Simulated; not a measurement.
**CdHSCl (model structure): second-harmonic generation and kin**

Aim: the second-order susceptibility of CdHSCl (model structure), which has no centre of inversion. The structure is a model built here, which may or may not match a known phase. The cell given below was relaxed beforehand with the program.

Calculated with an electronic-structure code; DFT, PBE, plane-wave PAW, default files, scalar-relativistic, independent-particle optical response without local fields.

## 1. The starting structure

The cell holds 4 atoms: 1 Cd, 1 Cl, 1 S and 1 H. Cell: a = 4.091 Å, b = 4.091 Å, c = 31.394 Å, α = 90.0°, β = 90.0°, γ = 60.0°. All O replaced by S in a single layer of CdHClO. Vacuum lies along c.

## 2. Ground state and bands

First the ground state: is it a metal or has it a gap?

This step: DFT, PBE, plane-wave PAW, default files, scalar-relativistic, ground state.

The input, input.yaml:

```yaml
crystal:
  lattice:
    - [4.0905983873, 0.0, 0.0]
    - [2.0452991936, 3.5425621201, 0.0]
    - [0.0, 0.0, 31.3942088493]
  atoms:
    - { symbol: Cd, position: [0.0, 0.0, 0.2969849779] }
    - { symbol: Cl, position: [0.3333333333, 0.3333333333, 0.2521567486] }
    - { symbol: S, position: [0.6666666667, 0.6666666667, 0.3365118292] }
    - { symbol: H, position: [0.6666666667, 0.6666666667, 0.3795990487] }
  periodic: [true, true, false]
kpoints:
  mp_grid: { grid: [8, 8, 1] }
  band_path:
    path:
      - [0.0, 0.0, 0.0]
      - [0.0, -0.5, 0.0]
      - [0.33333333, -0.33333333, 0.0]
      - [0.0, 0.0, 0.0]
    npoints: 20
scf:
  occupations: { method: fermi_dirac, width: 0.05 }
  n_extra_bands: 8
hamiltonian:
  xc: pbe
  pseudopotentials: { kind: paw }
output:
  forces: true
  stress: true
  populations: true
  write_bands: true
```

On the command line:

```console
$ dft run input.yaml --threads 4 --pin off --max-ram 8192MiB --backend cpu --events-out ev --progress --plain --runs-dir out
```

Numbers of over 12 decimals in the logs are rounded to 6 here.

Log:

```text
[...]
Crystal: 4 atoms, lattice volume = 454.940 Å³
Basis set: ecut = 420 eV, 8841 PW (Γ), exchange–correlation on 60×60×432 points (8 copies of the dense FFT grid, shifted against one another)
Bands: 25, of which v1, the nominal top of the filled ones, is band 17 counted from 1 (16 counted from 0)
[...]
Space group: P3m1 (ITA 156), of the structure as read, at distance tolerance 7.7e-5 Å
k-points: 10 of 64 (time reversal used)
[...]
preconditioner: auto → none  [insulator: Δε(μ)=2.887 eV  Ē_g=12.156 eV  σ=0.050 eV  W_gap=1.00  n_scr=16 (ndim 8)  ℏωp=8.9 eV  f_vac=0.796  D(μ)=0.00/eV (n_scr^D=0)  ε∞_Penn≈1.5]
[...]
SCF 1 converged in 8 iterations: F = -10254.131198 eV  dr2 = 9.77e-9
[...]
SCF converged after 8 iterations
Free energy (F): -10254.131198 eV
[...]
Fermi energy:    -4.762232 eV
[...]
```

It took 12 s on 4 threads of Arm Neoverse V2, shared host; peak memory 0.86 GiB; 46 s of CPU time.

Read-outs, printed or worked out from the files:

- free energy: -10254.1312 eV
- Fermi energy: -4.762 eV
- gap by band count: 2.802 eV
- electrons: 34
- symmetry operations: 6
- gap on the k-mesh: 2.802 eV
- gap on the path: 2.802 eV
- least direct gap on the path: 2.802 eV

There is a gap, 2.80 eV on the path. The cell is left with forces up to 0.01 eV/Å after its relaxation.

## 3. Spectrum

With the density converged, the vertical transitions are summed over the zone.

This step: DFT, PBE, plane-wave PAW, default files, scalar-relativistic, independent-particle optical response without local fields.

input.yaml, the sections that differ from step 2:

```yaml
kpoints:
  mp_grid: { grid: [8, 8, 1] }
scf:
  occupations: { method: fixed }
output:
  optics:
    e_range: [0, 15]
    de: 0.05
    sigma: 0.05
    nscf_kmesh: { grid: [15, 15, 1] }
    bands: { spectra_wanted_up_to: 15 }
# crystal, hamiltonian: as in step 2
```

Log:

```text
[...]
Crystal: 4 atoms, lattice volume = 454.940 Å³
Basis set: ecut = 420 eV, 8841 PW (Γ)
Bands: 21, of which v1, the nominal top of the filled ones, is band 17 counted from 1 (16 counted from 0)
Symmetry: 6 space group operations
[...]
k-points: 10 of 64 (time reversal used)
[...]
SCF iter   1: F=—  HF=-10254.131671 eV  |F-HF|=—  |Δ(HF+E_count)|=         —  Δρ=9.12e-4  dr2=1.89e-2  ethr=1.77e-3  ⟨swp⟩=6.6  Hψ=1087  notcnv=0  defer=20
[...]
SCF iter  11: F=-10254.131247 eV  HF=-10254.131247 eV  |F-HF|=1.82e-12  |Δ(HF+E_count)|=  9.46e-11  Δρ=3.06e-8  dr2=4.02e-12  ethr=1.00e-12  ⟨swp⟩=14.3  Hψ=1451  notcnv=0
SCF 1 converged in 11 iterations: F = -10254.131247 eV  dr2 = 4.02e-12
[...]
NSCF: frozen V_eff on 27 k-points
[...]
output.optics: what the bands over the 85 summed would add to eps1, eps2 and the energy-loss function is held between a lower and an upper bound (6 Lanczos steps). eps1, eps2 and their loss function (loss_summed_bands) are given on every row as the summed bands alone make them. Along an axis, on a row where the two bounds hold the loss function to about 1 % of the greater of itself and 0.5 % of |1/eps|, its cell (loss_completed) is given, with the completed eps1 and eps2 that it is formed of (a cell that is left empty reads nan in the table and null in the record). The two bounds hold it so along every axis on all 301 rows up to 15.000 eV. [rest of the remark cut]
SCF converged after 11 iterations
Free energy (F): -10254.131247 eV
[...]
Internal energy: -10254.131247 eV  (E = F + TS)
E sigma→0 (E₀):  -10254.131247 eV
Fermi energy:    -6.216004 eV
[...]
--- Band table (eV; the first three rows and the last of 10) ---
  k-point 0: bands = [... 13 lower, -7.2379, -7.2379, -6.2160, -6.2160, -3.4140, -1.7653 (-1.7658°), -1.6694, -0.8634]
  k-point 1: bands = [... 13 lower, -7.4875, -7.3530, -6.5775, -6.2425, -3.0207 (-3.0207°), -1.6098 (-1.6106°), -1.2723, -0.7052]
  k-point 2: bands = [... 13 lower, -7.7468, -7.6311, -7.0708, -6.2901, -2.3786 (-2.3786°), -1.5218 (-1.5218°), -0.5264, -0.1834]
  k-point 9: bands = [... 13 lower, -8.4747, -7.9617, -7.5417, -6.5837, -1.7101, -0.8636, 0.7711, 1.2316]
  ° read free of the cell's end (the report's vacuum.weakly_bound_levels)
```

Elapsed: 96 s, on 4 threads; peak memory 1.6 GiB.

Reading the cycles: dr2 is the Hartree energy of the density residual (eV), the measure of convergence; HF is the Harris–Foulkes estimate of the energy, which meets the free energy F at convergence.

Numbers from this step:

| Property | Result |
| --- | --- |
| static polarisability along x | 1.623 Å |
| onset (0.5 % absorbance, or the direct gap if higher) | 2.812 eV |
| strongest absorbance peak | 5.712 eV |
| peak absorbance | 16.85 % |
| least direct gap on the mesh | 2.802 eV |
| bands summed | 85 |
| spectra valid up to | 20.41 eV |
| program's estimate of the k-sum error in Im epsilon | 0.09 % |
| electrons in the f-sum | 15.85 |

The absorbance of the free sheet, E ∥ x or y has structure finer than the step of the table below, so its rows give means over 0.5 eV, whole bins alone (the curve runs from 0 to 15 eV). Peaks (eV: height): 5.70: 16.7, 6.50: 12.6, 7.10: 9.46, 7.60: 9.63, 8.90: 11.1, 10.10: 9.77, 10.90: 9.94.

Absorbance of the free sheet, E ∥ x or y against photon energy; means over each step:

```
photon energy (eV)  absorbance of the free sheet, E ∥ x or y (%)
               2.0                                             0
               2.5                                       0.00316
               3.0                                         0.698
               3.5                                         0.684
               4.0                                          2.90
               4.5                                          3.73
               5.0                                          5.96
               5.5                                          9.17
               6.0                                          9.92
               6.5                                          9.87
               7.0                                          7.81
               7.5                                          7.83
               8.0                                          7.62
               8.5                                          8.18
               9.0                                          7.96
               9.5                                          8.07
              10.0                                          7.24
              10.5                                          7.79
              11.0                                          7.73
              11.5                                          6.96
              12.0                                          6.60
              12.5                                          5.94
              13.0                                          6.53
              13.5                                          6.23
              14.0                                          4.94
              14.5                                          4.65
```

## 4. Second-order susceptibility

Perturbation theory gives the static χ(2) as a third derivative of the energy, with local fields and without empty bands; it vanishes with a centre of inversion.

This step: DFT, PBE, plane-wave PAW, default files, scalar-relativistic, static second-order response by perturbation theory.

input.yaml: that of step 3 with these lines changed.

```diff
@@ -18,8 +18,3 @@
   pseudopotentials: { kind: paw }
-output:
-  optics:
-    e_range: [0, 15]
-    de: 0.05
-    sigma: 0.05
-    nscf_kmesh: { grid: [15, 15, 1] }
-    bands: { spectra_wanted_up_to: 15 }
+dielectric:
+  raman: true
```

Log:

```text
[...]
Crystal: 4 atoms, lattice volume = 454.940 Å³
Basis set: ecut = 420 eV, 8841 PW (Γ), exchange–correlation on 60×60×432 points (8 copies of the dense FFT grid, shifted against one another)
Bands: 21, of which v1, the nominal top of the filled ones, is band 17 counted from 1 (16 counted from 0)
[...]
k-points: 21 of 64 (irreducible under 2 space group operations, time reversal used)
[...]
SCF 1 converged in 10 iterations: F = -10254.131198 eV  dr2 = 6.61e-11
[...]
DFPT response loops at Γ: preconditioner auto → none (the input reference at scf.mixing.eps_inf says where Resta's filter doesn't serve); β = 0.50; Broyden in place of MSR1
[...]
Bands: 18, of which v1, the nominal top of the filled ones, is band 17 counted from 1 (16 counted from 0)
k-points: 20 of 64 (irreducible under 2 space group operations, time reversal used)
[...]
SCF 1 converged in 7 iterations: F = -10254.124556 eV  dr2 = 4.21e-11
[...]
SCF converged after 10 iterations
Free energy (F): -10254.131198 eV
[...]
Fermi energy:    -6.216058 eV
[...]
ε∞ (high-frequency dielectric tensor):
[...]
α∞ (the layer's polarisability for a field applied outside it; Å, Gaussian; ε∞ is over the cell's 31.394 Å):
[...]
solved inside a basis spanned on kpoints, on 8×8×1 k-points: ε∞ is read to err by 2.5e-3, Z* by 2.2e-2 e (field_mesh: kpoints solves on kpoints); Z* is corrected for what the basis lacks
[...]
```

It took 4.8 min on 4 threads; peak memory 1.9 GiB.

Read-outs, printed or worked out from the files:

- largest chi(2) component at low energy: 3.752 nm pm/V

Static second-order susceptibility; symmetry ties some of these components together, cell value times cell height. Chi2, by row:

```
component  χ(2) (nm·pm/V)
      xxy           -3.75
      xxz           -1.32
      yyy            3.75
      yyz           -1.32
      zzz            -0.3
```

## 5. What came out

| Property | Result |
| --- | --- |
| gap on the path | 2.80 eV |
| least direct gap on the path | 2.80 eV |
| static polarisability along x | 1.62 Å |
| onset (0.5 % absorbance, or the direct gap if higher) | 2.81 eV |
| strongest absorbance peak | 5.71 eV |
| peak absorbance | 16.8 % |
| largest chi(2) component at low energy (second-order susceptibility) | 3.75 nm pm/V |

**Reading.** The largest component at low energy is 3.75 nm pm/V. In the base spectrum excitons and phonon-assisted transitions are missing, and so are local fields; PBE gaps are as a rule too small, which pulls the onset down and the polarisability up. In the base run ε includes the program's bounded estimate of what the bands above those summed add. In the base run the cell is 31.4 Å high, and the in-plane polarisability is (ε − 1) times that height over 4π; a run in another cell uses its own height.

[Logs are printed without paths, hosts, clocks, repeated set-up lines and the standing remarks that a program may print on its own settings, such as how far it seeks lower states.]

[Hosts, paths, dates, database ids (printed as entryN), source tags and the programs' standing remarks are cut or masked in the printed files.]
